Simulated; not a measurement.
## A convergence test on SbSI (Pna2_1): k mesh of the density

How far can the k mesh of the density be lowered for the gap of SbSI (Pna2_1)?

Calculated with an electronic-structure code; DFT, LDA, plane waves, PAW.

This is a report of a sequence of runs, with most program output left out.

### Step 1. Starting point

The structure is orthorhombic, space group Pna2_1 (No. 33). The conventional cell has a = 9.151 Å, b = 10.703 Å, c = 4.143 Å, α = 90.00°, β = 90.00°, γ = 90.00°. Nearest to Sb lie 3 S at 2.49 to 2.78 Å and 2 I at 3.07 to 3.18 Å. S has 3 Sb at 2.49 to 2.78 Å nearest. I has 2 Sb at 3.07 to 3.18 Å nearest. Farther neighbours and most contacts between anions are not listed.

The cell and positions are those that the Materials Project relaxed with its own functionals (PBE, PBE+U or r2SCAN), kept fixed. Spin-orbit coupling is left out unless a step names it. The default PAW set here is soft_2. Its files were made with PBE.

### Step 2. k mesh of the density: 2×1×2

The input, input.yaml:

```yaml
crystal:
  lattice:
    - [9.150549, 0.0, 0.0]
    - [0.0, 10.702902, 0.0]
    - [0.0, 0.0, 4.14322]
  atoms:
    - { symbol: Sb, position: [0.604376, 0.377816, 0.281016] }
    - { symbol: Sb, position: [0.395624, 0.622184, 0.781016] }
    - { symbol: Sb, position: [0.895624, 0.877816, 0.781016] }
    - { symbol: Sb, position: [0.104376, 0.122184, 0.281016] }
    - { symbol: S, position: [0.350023, 0.459803, 0.267326] }
    - { symbol: S, position: [0.649977, 0.540197, 0.767326] }
    - { symbol: S, position: [0.149977, 0.959803, 0.767326] }
    - { symbol: S, position: [0.850023, 0.040197, 0.267326] }
    - { symbol: I, position: [0.009848, 0.68223, 0.260958] }
    - { symbol: I, position: [0.990152, 0.31777, 0.760958] }
    - { symbol: I, position: [0.490152, 0.18223, 0.760958] }
    - { symbol: I, position: [0.509848, 0.81777, 0.260958] }
kpoints:
  mp_grid: { grid: [2, 1, 2] }
  band_path:
    path:
      - [0.0, 0.0, 0.0]
      - [0.5, 0.0, 0.0]
      - [0.5, 0.5, 0.0]
      - [0.0, 0.5, 0.0]
      - [0.0, 0.0, 0.5]
      - [0.5, 0.0, 0.5]
      - [0.5, 0.5, 0.5]
      - [0.0, 0.5, 0.5]
      - [0.5, 0.0, 0.15]
    npoints: 1
hamiltonian:
  xc: lda
scf:
  occupations: { method: fixed }
  n_extra_bands: 8
output:
  eigenvalues: true
```

On the command line:

```bash
> dft run input.yaml --threads 24 --pin off --max-ram 82944MiB --backend cuda --events-out ev --progress --plain --runs-dir out --devices 1 --max-vram 78GiB
```

Run time: 1.6 s. Hardware: 1 × NVIDIA GB200 (shared by 2 runs) with 24 threads of Arm Neoverse V2, shared host; peak memory 1.2 GiB.

Numbers from this step:

| Item | Value |
| --- | --- |
| gap | 1.562 eV |
| valence top at | k = (0.500, 0.000, 0.150) |
| conduction bottom at | S |
| least direct gap | 1.689 eV |

The gap is indirect, with the least direct gap 0.13 eV higher.

### Step 3. k mesh of the density: 2×2×4

input.yaml: that of step 2 with these lines changed.

```diff
@@ -19,3 +19,3 @@
 kpoints:
-  mp_grid: { grid: [2, 1, 2] }
+  mp_grid: { grid: [2, 2, 4] }
   band_path:
```

Run time: 1.6 s. Hardware: 1 × NVIDIA GB200 (shared by 2 runs) with 24 threads; peak memory 1.1 GiB; 5.9 s of CPU time.

This step gave:

- gap: 1.543 eV
- valence top at: k = (0.500, 0.000, 0.150)
- conduction bottom at: S
- least direct gap: 1.677 eV

The gap is 1.543 eV, −0.019 eV from the run before at this level.

### Step 4. k mesh of the density: 4×2×6 (the default)

input.yaml, the sections that differ from step 3:

```yaml
kpoints:
  mp_grid: { grid: [4, 2, 6] }
  band_path:
    path:
      - [[0.0, 0.0, 0.0], [0.5, 0.0, 0.0], [0.5, 0.5, 0.0], [0.0, 0.5, 0.0], [0.0, 0.0, 0.0], [0.0, 0.0, 0.5], [0.5, 0.0, 0.5], [0.5, 0.5, 0.5], [0.0, 0.5, 0.5], [0.0, 0.0, 0.5]]
      - [[0.5, 0.0, 0.0], [0.5, 0.0, 0.5]]
      - [[0.0, 0.5, 0.0], [0.0, 0.5, 0.5]]
      - [[0.5, 0.5, 0.0], [0.5, 0.5, 0.5]]
    npoints: 10
scf:
  occupations: { method: fermi_dirac, width: 0.02 }
  n_extra_bands: 8
# crystal, hamiltonian, output: as in step 3
```

Elapsed: 3.9 s, on 1 × NVIDIA GB200 (shared by 2 runs) with 24 threads; peak memory 1.3 GiB.

This step gave:

```
gap                  : 1.545 eV
valence top at       : k = (0.500, 0.000, 0.150)
conduction bottom at : S
least direct gap     : 1.677 eV
```

The gap is 1.545 eV, +0.002 eV from the run before at this level.

### Step 5. k mesh of the density: 4×4×8

input.yaml, the sections that differ from step 4:

```yaml
kpoints:
  mp_grid: { grid: [4, 4, 8] }
  band_path:
    path:
      - [0.0, 0.0, 0.0]
      - [0.5, 0.0, 0.0]
      - [0.5, 0.5, 0.0]
      - [0.0, 0.5, 0.0]
      - [0.0, 0.0, 0.5]
      - [0.5, 0.0, 0.5]
      - [0.5, 0.5, 0.5]
      - [0.0, 0.5, 0.5]
      - [0.5, 0.0, 0.15]
    npoints: 1
scf:
  occupations: { method: fixed }
  n_extra_bands: 8
# crystal, hamiltonian, output: as in step 4
```

Elapsed: 2.4 s, on 1 × NVIDIA GB200 (shared by 2 runs) with 24 threads; peak memory 1.1 GiB; 14 s of CPU time.

Numbers from this step:

```
gap                  : 1.546 eV
valence top at       : k = (0.500, 0.000, 0.150)
conduction bottom at : S
least direct gap     : 1.678 eV
```

The gap is 1.546 eV, +0.001 eV from the run before at this level.

### Step 6. The series

Differences are against the last row; a negative gap means that bands overlap, and a run with a band path holds that path's time. Times are wall times on 1 × NVIDIA GB200 (shared by 2 runs) with 24 threads of Arm Neoverse V2, shared host, good to a factor of about two.

| k mesh of the density | gap (eV) | direct gap (eV) | gap error (eV) | energy error (meV/atom) | irreducible k | time |
| --- | --- | --- | --- | --- | --- | --- |
| 2×1×2 | 1.562 | 1.689 | +0.016 | −4.4 | 4 | 1.6 s |
| 2×2×4 | 1.543 | 1.677 | −0.003 | +2.0 | 12 | 1.6 s |
| 4×2×6 | 1.545 | 1.677 | −0.001 | +0.6 | 24 | 3.9 s |
| 4×4×8 | 1.546 | 1.678 | +0.000 | +0.0 | 45 | 2.4 s |

### Step 7. What came out

| Item | Value |
| --- | --- |
| 2×1×2 | 1.562 eV |
| 2×2×4 | 1.543 eV |
| 4×2×6 | 1.545 eV |
| 4×4×8 | 1.546 eV |

In words: The gap holds to 0.02 eV from 2×1×2 on, the cheapest setting tried. At 2×1×2 the gap is off by +0.016 eV and the energy by −4 meV/atom. The gap is read over the mesh and added points near the edges, so meshes differ mainly through the density and, for a hybrid, the exchange operator.

[Paths, hosts, dates, memory and timing lines, banners, echoed tables and standing remarks are left out of the program output.]

[Logs are printed without paths, hosts, clocks, repeated set-up lines and the standing remarks that a program may print on its own settings, such as how far it seeks lower states.]

[Runs of the session that timed out or met a known fault of the program may be left out.]

[Cells called generated may have been cut or substituted from an entry of the Crystallography Open Database or the Materials Project.]

[Hosts, paths, dates, database ids (printed as entryN), source tags and the programs' standing remarks are cut or masked in the printed files.]
